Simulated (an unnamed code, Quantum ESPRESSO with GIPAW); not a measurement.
## 23Na and 35Cl NMR of Na3YCl6, calculated

What would the 23Na NMR spectrum of Na3YCl6 look like, and which site gives which line?

Calculated with Quantum ESPRESSO with GIPAW 8.0dev (patched build); DFT, PBEsol, plane-wave PAW (pslibrary 1.0.0 recipes), scalar-relativistic, GIPAW; a patched development version of the program.

## Step 1: Set-up

Symmetry: R-3, No. 148, trigonal system. The conventional cell has a = 7.019 Å, b = 7.019 Å, c = 18.516 Å, α = 90.00°, β = 90.00°, γ = 120.00°. Nearest to Y lie 6 Cl at 2.62 Å. Nearest to Cl lie 1 Y at 2.62 Å and 3 Na at 2.74 to 2.95 Å. Na has 6 Cl at 2.74 to 2.95 Å nearest. Nearest to Na lie 6 Cl at 2.80 Å. Farther neighbours and most contacts between anions are not listed.

The cell is a computed entry of the Materials Project; it need not be the form that is stable at ambient conditions.

This structure had its atoms and cell relaxed beforehand (DFT, PBEsol, plane-wave PAW, default files (PAW set soft_2), scalar-relativistic, the unnamed code), starting from the database entry, since shieldings follow bond lengths closely.

## Step 2: Ground state

First the ground state. The response equations take the occupied wavefunctions as exact, so conv_thr is set much tighter than for an energy. No empty states are asked for: the response is solved without them. The mesh has a spacing of 0.37 Å⁻¹ at most. The PAW files were made with ld1.x from the pslibrary 1.0.0 recipes, with GIPAW reconstruction switched on.

The input, run_scf.py:

```python
from ase import Atoms
from ase.calculators.espresso import Espresso, EspressoProfile

atoms = Atoms(
    ['Y', 'Cl', 'Cl', 'Cl', 'Cl', 'Cl', 'Cl', 'Na', 'Na', 'Na'],
    cell=[
        [3.50926247, 2.02607363, 6.17184140],
        [-3.50926247, 2.02607363, 6.17184140],
        [-0.00000000, -4.05214726, 6.17184140],
    ],
    scaled_positions=[
        [-0.00000000, -0.00000000, 0.00000000],
        [0.89123265, 0.62908298, 0.22126120],
        [0.62908298, 0.22126120, 0.89123265],
        [0.22126120, 0.89123265, 0.62908298],
        [0.77873880, 0.10876735, 0.37091702],
        [0.37091702, 0.77873880, 0.10876735],
        [0.10876735, 0.37091702, 0.77873880],
        [0.80095536, 0.80095536, 0.80095536],
        [0.50000000, 0.50000000, 0.50000000],
        [0.19904464, 0.19904464, 0.19904464],
    ],
    pbc=True,
)
atoms.calc = Espresso(
    profile=EspressoProfile(command='mpirun -np 4 pw.x -nk 4', pseudo_dir='./'),
    pseudopotentials={
        'Y': 'Y.pbesol-spn-kjpaw_psl.1.0.0-gipaw.UPF',
        'Cl': 'Cl.pbesol-n-kjpaw_psl.1.0.0-gipaw.UPF',
        'Na': 'Na.pbesol-spn-kjpaw_psl.1.0.0-gipaw.UPF',
    },
    input_data={
        'control': {'calculation': 'scf', 'prefix': 'x', 'outdir': './tmp/'},
        'system': {'ecutwfc': 75, 'ecutrho': 450, 'nbnd': 40},
        'electrons': {'conv_thr': 1.0e-10, 'mixing_beta': 0.7, 'electron_maxstep': 100},
    },
    kpts=(3, 3, 3),
    koffset=(0, 0, 0),
)
print('energy', atoms.get_potential_energy(), 'eV')
```

ASE writes espresso.pwi from it and starts pw.x, whose log goes to espresso.pwo.

The input, espresso.pwi:

```
&CONTROL
   calculation      = 'scf'
   outdir           = './tmp/'
   prefix           = 'x'
   pseudo_dir       = './'
/
&SYSTEM
   nbnd             = 40
   ecutwfc          = 75
   ecutrho          = 450
   ntyp             = 3
   nat              = 10
   ibrav            = 0
/
&ELECTRONS
   electron_maxstep = 100
   conv_thr         = 1e-10
   mixing_beta      = 0.7
/
&IONS
/
&CELL
/
&FCP
/
&RISM
/
ATOMIC_SPECIES
Y 88.90584 Y.pbesol-spn-kjpaw_psl.1.0.0-gipaw.UPF
Cl 35.45 Cl.pbesol-n-kjpaw_psl.1.0.0-gipaw.UPF
Na 22.98976928 Na.pbesol-spn-kjpaw_psl.1.0.0-gipaw.UPF

K_POINTS automatic
3 3 3  0 0 0

CELL_PARAMETERS angstrom
3.50926247000000 2.02607363000000 6.17184140000000
-3.50926247000000 2.02607363000000 6.17184140000000
-0.00000000000000 -4.05214726000000 6.17184140000000

ATOMIC_POSITIONS angstrom
Y 0.0000000000 0.0000000000 0.0000000000  
Cl 0.9199519985 2.1836884419 10.7487359807  
Cl 1.4311536670 -1.8885460212 10.7487359807  
Cl -2.3511056655 -0.2951424207 10.7487359807  
Cl 2.3511056655 0.2951424207 7.7667882193  
Cl -1.4311536670 1.8885460212 7.7667882193  
Cl -0.9199519985 -2.1836884419 7.7667882193  
Na -0.0000000000 0.0000000000 14.8301083512  
Na 0.0000000000 0.0000000000 9.2577621000  
Na -0.0000000000 -0.0000000000 3.6854158488
```

Launch:

```
$ python run_scf.py
```

What it wrote:

```text
Warning: card &CELL ignored
Warning: card &FCP ignored
Warning: card &RISM ignored

     using ibrav=0 with symmetry is DISCOURAGED, use correct ibrav instead

     bravais-lattice index     =            0
     lattice parameter (alat)  =      13.9522  a.u.
     unit-cell volume          =    1776.7801 (a.u.)^3
     number of atoms/cell      =           10
     number of atomic types    =            3
     number of electrons       =        80.00
     number of Kohn-Sham states=           40
     kinetic-energy cutoff     =      75.0000  Ry
     charge density cutoff     =     450.0000  Ry
     scf convergence threshold =      1.0E-10
     mixing beta               =       0.7000
     number of iterations used =            8  plain     mixing
     Exchange-correlation= SLA-PW-PSX-PSC
                           (   1   4  10   8   0   0   0)
[...]
Y                11.00    88.90584     Y ( 1.00)
     Cl                7.00    35.45000     Cl( 1.00)
     Na                9.00    22.98977     Na( 1.00)

      6 Sym. Ops., with inversion, found
[...]
number of k points=     6
[...]
Dense  grid:   286225 G-vectors     FFT dimensions: (  96,  96,  96)

     Smooth grid:   156041 G-vectors     FFT dimensions: (  80,  80,  80)

     Initial potential from superposition of free atoms

     starting charge      79.9769, renormalised to      80.0000
     Starting wfcs are   52 randomized atomic wfcs

     Self-consistent Calculation

     iteration #  1     ecut=    75.00 Ry     beta= 0.70
     Davidson diagonalization with overlap
     ethr =  1.00E-02,  avg # of iterations =  1.0

     Threshold (ethr) on eigenvalues was too large:
     Diagonalizing with lowered threshold

     Davidson diagonalization with overlap
     ethr =  4.01E-04,  avg # of iterations =  2.2

     total energy              =   -1072.86891455 Ry
     estimated scf accuracy    <       0.26947586 Ry

     iteration #  2     ecut=    75.00 Ry     beta= 0.70
     Davidson diagonalization with overlap
     ethr =  3.37E-04,  avg # of iterations =  4.7

     total energy              =   -1072.94700187 Ry
     estimated scf accuracy    <       0.08883958 Ry

     iteration #  3     ecut=    75.00 Ry     beta= 0.70
[...]
total energy              =   -1072.96641797 Ry
     estimated scf accuracy    <       0.00314124 Ry

[...]
total energy              =   -1072.96851794 Ry
[...]
iteration # 13     ecut=    75.00 Ry     beta= 0.70
     Davidson diagonalization with overlap
     ethr =  1.05E-12,  avg # of iterations =  2.0

     total energy              =   -1072.96851794 Ry
     estimated scf accuracy    <          3.7E-10 Ry

     iteration # 14     ecut=    75.00 Ry     beta= 0.70
     Davidson diagonalization with overlap
     ethr =  4.64E-13,  avg # of iterations =  3.8

     End of self-consistent calculation
     [one-electron energies left out]

!    total energy              =   -1072.96851794 Ry
     total all-electron energy =    -13270.285329 Ry
     estimated scf accuracy    <          2.1E-11 Ry

     The total energy is the sum of the following terms:
     one-electron contribution =    -329.35382356 Ry
     hartree contribution      =     194.12453499 Ry
     xc contribution           =    -125.60313610 Ry
     ewald contribution        =    -307.44607299 Ry
     one-center paw contrib.   =    -504.69002028 Ry

     convergence has been achieved in  14 iterations
[...]
JOB DONE.
```

Run time: 55 s. Hardware: 4 MPI ranks of AMD EPYC 9R45, shared host; peak memory 2 GiB.

It converged in 14 cycles to an estimated accuracy of 2e-11 Ry, on 6 irreducible k-points.

## Step 3: Shieldings

A uniform field breaks periodicity, so gipaw.x applies it as a wave of small q and takes the limit. It solves for the first-order states, builds the induced current and gets the field at each nucleus by Biot–Savart; the PAW spheres add what the smooth waves miss near the nuclei. pawproj makes the reconstruction use the PAW data sets' own projectors.

The input, nmr.in:

```
&inputgipaw
  job = 'nmr'
  prefix = 'x'
  tmp_dir = './tmp/'
  restart_mode = 'from_scratch'
  verbosity = 'low'
  q_gipaw = 0.01
  spline_ps = .true.
  conv_threshold = 1.0d-14
  use_nmr_macroscopic_shape = .false.
  pawproj(1) = .true.
  pawproj(2) = .true.
  pawproj(3) = .true.
/
```

Launch:

```
$ mpirun -np 4 gipaw.x -in nmr.in > nmr.out
```

What it wrote:

```text
[banner, memory and clock lines left out]
[a note of our patched build left out]

     Parallelizing q-star over 1 images

     IMPORTANT: XC functional enforced from input :
     Exchange-correlation= PBESOL
                           (   1   4  10   8   0   0   0)
     Any further DFT definition will be discarded
     Please, verify this is what you really want

[...]
projs nearly linearly dependent: l=0  n1,n2= 1, 2  s=  0.99281050
[...]
WARNING: some symmetry operations do not permute x, y and z, so the susceptibility and the shape term are
     wrong: all shieldings move alike (in wurtzite BN nosym gave 13 and 6 ppm more at 3 and 6 points an axis).
     Run pw.x with nosym, and raise the mesh until the susceptibility stays

     alpha_pv=     97.3818 eV

     spline_ps is .false., expect some extrapolation errors

     q-space interpolation up to    90.00 Rydberg

     GIPAW job: nmr
     NMR macroscopic correction: no
[...]
Computing the magnetic susceptibility     isolve=0    ethr=  0.1000E-13
     Starting from scratch
     k-point #    1 of     6      pool #  1    cpu time:       2.6
[...]
End of magnetic susceptibility calculation

     f-sum rule (1st term):
           -77.5167          0.0000          0.0000
            -0.0000        -77.5167         -0.0000
             0.0000         -0.0000        -77.5291

     f-sum rule (2nd term):
            -2.0576         -0.0000          0.0000
             0.0000         -2.0576          0.0000
             0.0000          0.0000         -2.0541

     f-sum rule (should be   -79.5642):
           -79.5743          0.0000          0.0000
            -0.0000        -79.5743         -0.0000
             0.0000         -0.0000        -79.5832

[... susceptibilities left out ...]
     Contributions to the NMR chemical shifts: -------------------------------

     Macroscopic shape contribution in ppm:                    0.00
             0.0000          0.0000          0.0000
             0.0000          0.0000          0.0000
             0.0000          0.0000          0.0000

     Core contribution in ppm:

     Atom  1  Y   pos: (  0.000000  0.000000  0.000000)  core sigma:        3553.05
     Atom  2  Cl  pos: (  0.124601  0.295765  1.455839)  core sigma:        1049.87
     Atom  3  Cl  pos: (  0.193839 -0.255790  1.455839)  core sigma:        1049.87
     Atom  4  Cl  pos: ( -0.318440 -0.039975  1.455839)  core sigma:        1049.87
     Atom  5  Cl  pos: (  0.318440  0.039975  1.051955)  core sigma:        1049.87
     Atom  6  Cl  pos: ( -0.193839  0.255790  1.051955)  core sigma:        1049.87
     Atom  7  Cl  pos: ( -0.124601 -0.295765  1.051955)  core sigma:        1049.87
     Atom  8  Na  pos: ( -0.000000  0.000000  2.008631)  core sigma:         376.66
     Atom  9  Na  pos: (  0.000000  0.000000  1.253897)  core sigma:         376.66
     Atom 10  Na  pos: ( -0.000000 -0.000000  0.499163)  core sigma:         376.66

     Bare contribution in ppm:

     Atom  1  Y   pos: (  0.000000  0.000000  0.000000)  bare sigma:          28.09
[...]
Atom  2  Cl  pos: (  0.124601  0.295765  1.455839)  bare sigma:          66.23
[...]
Atom  3  Cl  pos: (  0.193839 -0.255790  1.455839)  bare sigma:          66.23
[...]
Atom  4  Cl  pos: ( -0.318440 -0.039975  1.455839)  bare sigma:          66.23
[...]
Atom  5  Cl  pos: (  0.318440  0.039975  1.051955)  bare sigma:          66.23
[...]
Atom  6  Cl  pos: ( -0.193839  0.255790  1.051955)  bare sigma:          66.23
[...]
Atom  7  Cl  pos: ( -0.124601 -0.295765  1.051955)  bare sigma:          66.23
[...]
Atom  8  Na  pos: ( -0.000000  0.000000  2.008631)  bare sigma:         126.11
[...]
Atom  9  Na  pos: (  0.000000  0.000000  1.253897)  bare sigma:         126.10
[...]
Atom 10  Na  pos: ( -0.000000 -0.000000  0.499163)  bare sigma:         126.11
[...]
Diamagnetic contribution in ppm:

     Atom  1  Y   pos: (  0.000000  0.000000  0.000000)  dia sigma:         -28.22
[...]
Atom  2  Cl  pos: (  0.124601  0.295765  1.455839)  dia sigma:          -7.94
[...]
Atom  3  Cl  pos: (  0.193839 -0.255790  1.455839)  dia sigma:          -7.94
[...]
Atom  4  Cl  pos: ( -0.318440 -0.039975  1.455839)  dia sigma:          -7.94
[...]
Atom  5  Cl  pos: (  0.318440  0.039975  1.051955)  dia sigma:          -7.94
[...]
Atom  6  Cl  pos: ( -0.193839  0.255790  1.051955)  dia sigma:          -7.94
[...]
Atom  7  Cl  pos: ( -0.124601 -0.295765  1.051955)  dia sigma:          -7.94
[...]
Atom  8  Na  pos: ( -0.000000  0.000000  2.008631)  dia sigma:         108.13
[...]
Atom  9  Na  pos: (  0.000000  0.000000  1.253897)  dia sigma:         108.14
[...]
Atom 10  Na  pos: ( -0.000000 -0.000000  0.499163)  dia sigma:         108.13
[...]
Paramagnetic contribution in ppm:

     Atom  1  Y   pos: (  0.000000  0.000000  0.000000)  para sigma:       -2487.46
[...]
Atom  2  Cl  pos: (  0.124601  0.295765  1.455839)  para sigma:        -512.28
[...]
Atom  3  Cl  pos: (  0.193839 -0.255790  1.455839)  para sigma:        -512.28
[...]
Atom  4  Cl  pos: ( -0.318440 -0.039975  1.455839)  para sigma:        -512.28
[...]
Atom  5  Cl  pos: (  0.318440  0.039975  1.051955)  para sigma:        -512.28
[...]
Atom  6  Cl  pos: ( -0.193839  0.255790  1.051955)  para sigma:        -512.28
[...]
Atom  7  Cl  pos: ( -0.124601 -0.295765  1.051955)  para sigma:        -512.28
[...]
Atom  8  Na  pos: ( -0.000000  0.000000  2.008631)  para sigma:         592.67
[...]
Atom  9  Na  pos: (  0.000000  0.000000  1.253897)  para sigma:         592.51
[...]
Atom 10  Na  pos: ( -0.000000 -0.000000  0.499163)  para sigma:         592.67
[...]
Paramagnetic US occ-occ contribution in ppm:

     Atom  1  Y   pos: (  0.000000  0.000000  0.000000)  para_oo sigma:          -5.24
[...]
Atom  2  Cl  pos: (  0.124601  0.295765  1.455839)  para_oo sigma:           0.00
[...]
Atom  3  Cl  pos: (  0.193839 -0.255790  1.455839)  para_oo sigma:           0.00
[...]
Atom  4  Cl  pos: ( -0.318440 -0.039975  1.455839)  para_oo sigma:           0.00
[...]
Atom  5  Cl  pos: (  0.318440  0.039975  1.051955)  para_oo sigma:           0.00
[...]
Atom  6  Cl  pos: ( -0.193839  0.255790  1.051955)  para_oo sigma:           0.00
[...]
Atom  7  Cl  pos: ( -0.124601 -0.295765  1.051955)  para_oo sigma:           0.00
[...]
Atom  8  Na  pos: ( -0.000000  0.000000  2.008631)  para_oo sigma:          -1.95
[...]
Atom  9  Na  pos: (  0.000000  0.000000  1.253897)  para_oo sigma:          -1.98
[...]
Atom 10  Na  pos: ( -0.000000 -0.000000  0.499163)  para_oo sigma:          -1.95
[...]
Paramagnetic US L_R Q_R contribution in ppm:

     Atom  1  Y   pos: (  0.000000  0.000000  0.000000)  para_lq sigma:         988.05
[...]
Atom  2  Cl  pos: (  0.124601  0.295765  1.455839)  para_lq sigma:         157.42
[...]
Atom  3  Cl  pos: (  0.193839 -0.255790  1.455839)  para_lq sigma:         157.42
[...]
Atom  4  Cl  pos: ( -0.318440 -0.039975  1.455839)  para_lq sigma:         157.42
[...]
Atom  5  Cl  pos: (  0.318440  0.039975  1.051955)  para_lq sigma:         157.42
[...]
Atom  6  Cl  pos: ( -0.193839  0.255790  1.051955)  para_lq sigma:         157.42
[...]
Atom  7  Cl  pos: ( -0.124601 -0.295765  1.051955)  para_lq sigma:         157.42
[...]
Atom  8  Na  pos: ( -0.000000  0.000000  2.008631)  para_lq sigma:        -658.40
[...]
Atom  9  Na  pos: (  0.000000  0.000000  1.253897)  para_lq sigma:        -658.35
[...]
Atom 10  Na  pos: ( -0.000000 -0.000000  0.499163)  para_lq sigma:        -658.40
[...]
Total NMR chemical shifts in ppm: ---------------------------------------
     (adopting the Simpson convention for anisotropy and asymmetry)-----------

     Atom  1  Y   pos: (  0.000000  0.000000  0.000000)  Total sigma:        2048.28
          2017.6232          0.0702         -0.0000
            -0.0702       2017.6232          0.0000
            -0.0000          0.0000       2109.5883

     Y       1    anisotropy:     91.97    eta:    0.0000
[...]
Atom  2  Cl  pos: (  0.124601  0.295765  1.455839)  Total sigma:         753.30
           697.0493        -76.2973        -59.0560
           -75.3067        803.0601        115.0149
           -56.3703        113.1804        759.7808

     Cl      2    anisotropy:    273.39    eta:    0.0524
[...]
Atom  3  Cl  pos: (  0.193839 -0.255790  1.455839)  Total sigma:         753.30
[... its tensor is left out ...]
     Atom  4  Cl  pos: ( -0.318440 -0.039975  1.455839)  Total sigma:         753.30
[... its tensor is left out ...]
     Atom  5  Cl  pos: (  0.318440  0.039975  1.051955)  Total sigma:         753.30
[... its tensor is left out ...]
     Atom  6  Cl  pos: ( -0.193839  0.255790  1.051955)  Total sigma:         753.30
[... its tensor is left out ...]
     Atom  7  Cl  pos: ( -0.124601 -0.295765  1.051955)  Total sigma:         753.30
[... its tensor is left out ...]
     Atom  8  Na  pos: ( -0.000000  0.000000  2.008631)  Total sigma:         543.22
           547.9878          0.7296          0.0000
            -0.7296        547.9878         -0.0000
             0.0000         -0.0000        533.6913

     Na      8    anisotropy:    -14.30    eta:    0.0000
[...]
Atom  9  Na  pos: (  0.000000  0.000000  1.253897)  Total sigma:         543.07
           545.7290         -1.7742          0.0000
             1.7742        545.7290          0.0000
             0.0000          0.0000        537.7663

     Na      9    anisotropy:     -7.96    eta:    0.0000
[...]
Atom 10  Na  pos: ( -0.000000 -0.000000  0.499163)  Total sigma:         543.22
[... its tensor is left out ...]
```

It took 8.4 min on 4 MPI ranks; peak memory 1.1 GiB; 34 min of CPU time.

The f-sum rule is met to 0.019 of 79.6 (0.02 %). Converged shieldings require that this miss be small, but a small miss does not prove them. gipaw.x warns that with these symmetry operations the susceptibility and the shape term are unreliable; the other terms are not touched.

From the symmetric part of each tensor, with principal values σ11 ≤ σ22 ≤ σ33: σ_iso is their mean, the span is σ33 − σ11 and the skew 3(σ_iso − σ22)/span. (gipaw.x prints an anisotropy in another convention.)

```csv
site,atom no.,atoms in cell,σ_iso (ppm),span (ppm),skew
Y,1,1,2048.3,92.0,1.00
Cl,2,6,753.3,278.2,0.93
Na(1),8,2,543.2,14.3,-1.00
Na(2),9,1,543.1,8.0,-1.00
```

The macroscopic shape term is switched off. For a spherical sample the valence susceptibility of this run would add about 8 ppm to every site, a rough estimate, since the susceptibility converges slowly and lacks part of the PAW terms, above all in hexagonal and trigonal cells. Differences within the crystal don't depend on it, but shieldings of different compounds can't be compared to better than a few ppm without it.

An axis of order three or more runs through Y, Na(1) and Na(2), so two principal values coincide and the skew is ±1. In this run the largest span is that of Cl (site symmetry 1), with principal values 657.4, 666.9 and 935.6 ppm.

How the isotropic values are made up (ppm). The core part is that of the free atom's core; bare is the current of the smooth valence states; the last two are what the PAW spheres add to the diamagnetic and the paramagnetic current:

```csv
site,core,bare,"reconstruction, dia","reconstruction, para"
Y,3553.1,28.1,-28.2,-1504.6
Cl,1049.9,66.2,-7.9,-354.9
Na(1),376.7,126.1,108.1,-67.7
Na(2),376.7,126.1,108.1,-67.8
```

[end of part 1 of 2]

[Banner, clock, file and message-heading lines were taken out of the pw.x and gipaw.x logs.]

[Logs are printed without paths, hosts, clocks, repeated set-up lines and the standing remarks that a program may print on its own settings, such as how far it seeks lower states.]

[Hosts, paths, dates, database ids (printed as entryN), source tags and the programs' standing remarks are cut or masked in the printed files.]

[Where no reference line passes its bar on scatter, no shift is given, so a measured shift of this compound may stand uncompared.]
